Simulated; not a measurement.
# LaNbO4 (C2/c): a many-body input that goes wrong, and its mend

A first try at the G0W0 gap of LaNbO4 (C2/c), what the program said, and an input that works.

Main program and level: unnamed code; G0W0 on LDA, plane waves, PAW.

## Step 1: Starting point

It takes space group C2/c (No. 15, monoclinic). The conventional cell has a = 7.342 Å, b = 11.519 Å, c = 5.201 Å, α = 90.00°, β = 130.91°, γ = 90.00°. La has 8 O at 2.45 to 2.55 Å nearest. Nearest to Nb lie 4 O at 1.85 to 1.91 Å. O has 1 Nb at 1.85 Å and 2 La at 2.45 to 2.52 Å nearest. O has 2 Nb at 1.91 to 2.50 Å and 2 La at 2.49 to 2.55 Å nearest. Farther neighbours and most contacts between anions are not listed.

Geometry: measured cell, ions relaxed with LDA. The runs that relaxed it are not among those shown. Spin-orbit coupling is left out unless a step names it. The default PAW set here is soft_2. Its files were made with PBE.

## Step 2: First try

The input, input.yaml:

```yaml
crystal:
  lattice:
    - [3.6708003299, -5.7595, 0.0]
    - [3.6708003299, 5.7595, 0.0]
    - [-3.4059400324, 0.0, 3.931042379]
  atoms:
    - { symbol: La, position: [0.6299844719, 0.3700155281, 0.25] }
    - { symbol: La, position: [0.3700155281, 0.6299844719, 0.75] }
    - { symbol: Nb, position: [0.1021045416, 0.8978954584, 0.25] }
    - { symbol: Nb, position: [0.8978954584, 0.1021045416, 0.75] }
    - { symbol: O, position: [0.0552478889, 0.6492337013, 0.3415243402] }
    - { symbol: O, position: [0.3507662987, 0.9447521111, 0.1584756598] }
    - { symbol: O, position: [0.9447521111, 0.3507662987, 0.6584756598] }
    - { symbol: O, position: [0.6492337013, 0.0552478889, 0.8415243402] }
    - { symbol: O, position: [0.7953590848, 0.7316029856, 0.8130016407] }
    - { symbol: O, position: [0.2683970144, 0.2046409152, 0.6869983593] }
    - { symbol: O, position: [0.2046409152, 0.2683970144, 0.1869983593] }
    - { symbol: O, position: [0.7316029856, 0.7953590848, 0.3130016407] }
kpoints:
  mp_grid: { grid: [2, 2, 4] }
hamiltonian:
  xc: lda
scf:
  occupations: { method: fixed }
gw:
  n_empty_bands: 175
  ecut_chi: 3000
  qp_bands: [v4, c4]
  qp_kpoints: band_edges
  screening: { model: contour_deformation }
  ecutfock_ratio: 1
```

Launch:

```sh
dft run input.yaml --threads 24 --pin off --max-ram 82944MiB --backend cuda --events-out ev --progress --plain --runs-dir out --devices 1 --max-vram 78GiB
```

Numbers of over 12 decimals in the logs are rounded to 6 here.

Output:

```text
Error: inconsistent input (gw.ecut_chi, gw.ecutfock_ratio, basis.ecutwfc): ecut_chi = 3000.000 eV exceeds the pair-density box cutoff, ecutfock_ratio times the 420.000 eV up to which the run holds plane waves, 420.000 eV; raise gw.ecutfock_ratio or lower gw.ecut_chi
```

The job ended after 0.11 s (24 threads of Arm Neoverse V2, shared host; peak memory 0.053 GiB).

**What went wrong?**

The program refused the input before any cycle.

The program's message: “Error: inconsistent input (gw.ecut_chi, gw.ecutfock_ratio, basis.ecutwfc): ecut_chi = 3000.000 eV exceeds the pair-density box cutoff, ecutfock_ratio times the 420.000 eV up to which the run holds pla …”

The fault: screening cutoff above the basis. The screening basis can't pass the cutoff that the input grants to pair densities.

## Step 3: A better input

G0W0 replaces the xc potential by the self-energy, built once from these orbitals. Only a window of levels is corrected, while the sums run over the empty bands that the input names.

Changes to input.yaml since step 2:

```diff
@@ -19,3 +19,3 @@
 kpoints:
-  mp_grid: { grid: [2, 2, 4] }
+  mp_grid: { grid: [4, 4, 4] }
 hamiltonian:
@@ -25,4 +25,4 @@
 gw:
-  n_empty_bands: 175
-  ecut_chi: 3000
+  n_empty_bands: 125
+  ecut_chi: 48
   qp_bands: [v4, c4]
@@ -30,2 +30 @@
   screening: { model: contour_deformation }
-  ecutfock_ratio: 1
```

Output:

```text
GPUs: using 1 of 1 available (devices: 1).
[...]
Crystal: 12 atoms, lattice volume = 166.220 Å³
Basis set: ecut = 420 eV, 3257 PW (Γ)
Bands: 60, of which v1, the nominal top of the filled ones, is band 48 counted from 1 (47 counted from 0)
Symmetry: 4 space group operations
[...]
k-points: 24 of 64
[...]
SCF iter   1: F=—  HF=-25497.947280 eV  |F-HF|=—  |Δ(HF+E_count)|=         —  Δρ=1.75e-2  dr2=4.76e-1  ethr=1.77e-3  ⟨swp⟩=4.6  Hψ=4884  notcnv=0  defer=232
[...]
SCF iter   8: F=-25497.842474 eV  HF=-25497.842474 eV  |F-HF|=5.88e-9  |Δ(HF+E_count)|=   2.03e-7  Δρ=2.93e-6  dr2=2.04e-8  ethr=1.04e-10  ⟨swp⟩=14.6  Hψ=6424  notcnv=0
SCF 1 converged in 8 iterations: F = -25497.842474 eV  dr2 = 2.04e-8
[...]
NSCF: frozen V_eff on 24 k-points, pencils in batches of 32, up to order 240
[...]
SCF converged after 8 iterations
[...]
17    52     13.1393   -14.1005    -4.8242   -21.3069  0.7850    15.6121    15.5215  root
    18    45      8.0114   -25.4049     4.7257   -20.6610  0.7556     7.9932     7.9932  root
[...]
19    52     13.1663   -14.4943    -5.2195   -22.3454  0.7821    15.9210    15.7980  root ?
[...]
20    51     13.0807   -15.3210    -5.3063   -23.4554  0.7778    16.0580    15.9088  root ?
    20    52     13.0807   -15.3210    -5.3063   -23.4554  0.7778    16.0580    15.9088  root ?
[...]
21    52     13.2007   -15.6413    -6.1992   -25.2573  0.7773    16.8874    16.6175  root ?
[...]
23    47      8.2901   -25.4997     4.6759   -20.8313  0.7584     8.2975     8.2975  root
    23    48      8.2901   -25.4997     4.6759   -20.8313  0.7584     8.2975     8.2975  root
    23    49     12.5688   -13.3739    -4.5091   -19.9654  0.7891    14.7126    14.6512  root
    23    50     12.5688   -13.3739    -4.5091   -19.9654  0.7891    14.7126    14.6512  root
    23    51     13.1124   -15.2632    -5.2440   -23.2763  0.7777    16.0228    15.8814  root ?
    23    52     13.1124   -15.2632    -5.2440   -23.2763  0.7777    16.0228    15.8814  root ?
```

Elapsed: 11 s, on 1 × NVIDIA GB200 (shared by 2 runs) with 24 threads; peak memory 1.5 GiB.

This step gave:

| Quantity | Value |
| --- | --- |
| bands summed | 173 |
| RPA ε∞ on this mesh (eigenvalues) | 4.545, 4.652, 5.067 |
| plane waves in the screening matrix | 117 |
| q-points in the mesh | 64 |
| G0W0 gap on the mesh | 5.530 eV |
| k of the valence top | 0, 0, 0 |
| k of the conduction bottom | -0.5, -0.5, 0 |
| starting gap on the mesh | 3.660 eV |
| Z at the valence top | 0.7572 |
| Z at the conduction bottom | 0.8037 |
| least direct G0W0 gap on the computed points | 5.673 eV |

The gap on the mesh goes from 3.66 eV to 5.53 eV, a correction of +1.87 eV. Between the two edge states, bare exchange in place of the xc potential would open the gap by 11.09 eV, and correlation takes back 9.22 eV.

## Step 4: Outcome

| Item | Value |
| --- | --- |
| first try | refused after 0.11 s |
| better run | G0W0 gap on the mesh 5.53 eV (4×4×4 mesh, 125 empty bands, screening to 48 eV) |

What this shows: The second run differs in: mesh, empty bands, screening cutoff (eV) and ecutfock ratio. Bands and cutoff are finite, so the gap is not at the basis limit. The miss can reach some tenths of an eV and take either sign; the mesh is an error of its own. Empty 4f levels lie among the conduction bands. Their place in the start is unsure; it enters the screening, and the edge itself where they lie low. The many-body steps are scalar-relativistic: spin-orbit coupling is not in them.

[Paths, hosts, dates, memory and timing lines, banners, echoed tables and standing remarks are left out of the program output.]

[Logs are printed without paths, hosts, clocks, repeated set-up lines and the standing remarks that a program may print on its own settings, such as how far it seeks lower states.]

[Runs of the session that timed out or met a known fault of the program may be left out.]

[Cells called generated may have been cut or substituted from an entry of the Crystallography Open Database or the Materials Project.]

[Hosts, paths, dates, database ids (printed as entryN), source tags and the programs' standing remarks are cut or masked in the printed files.]
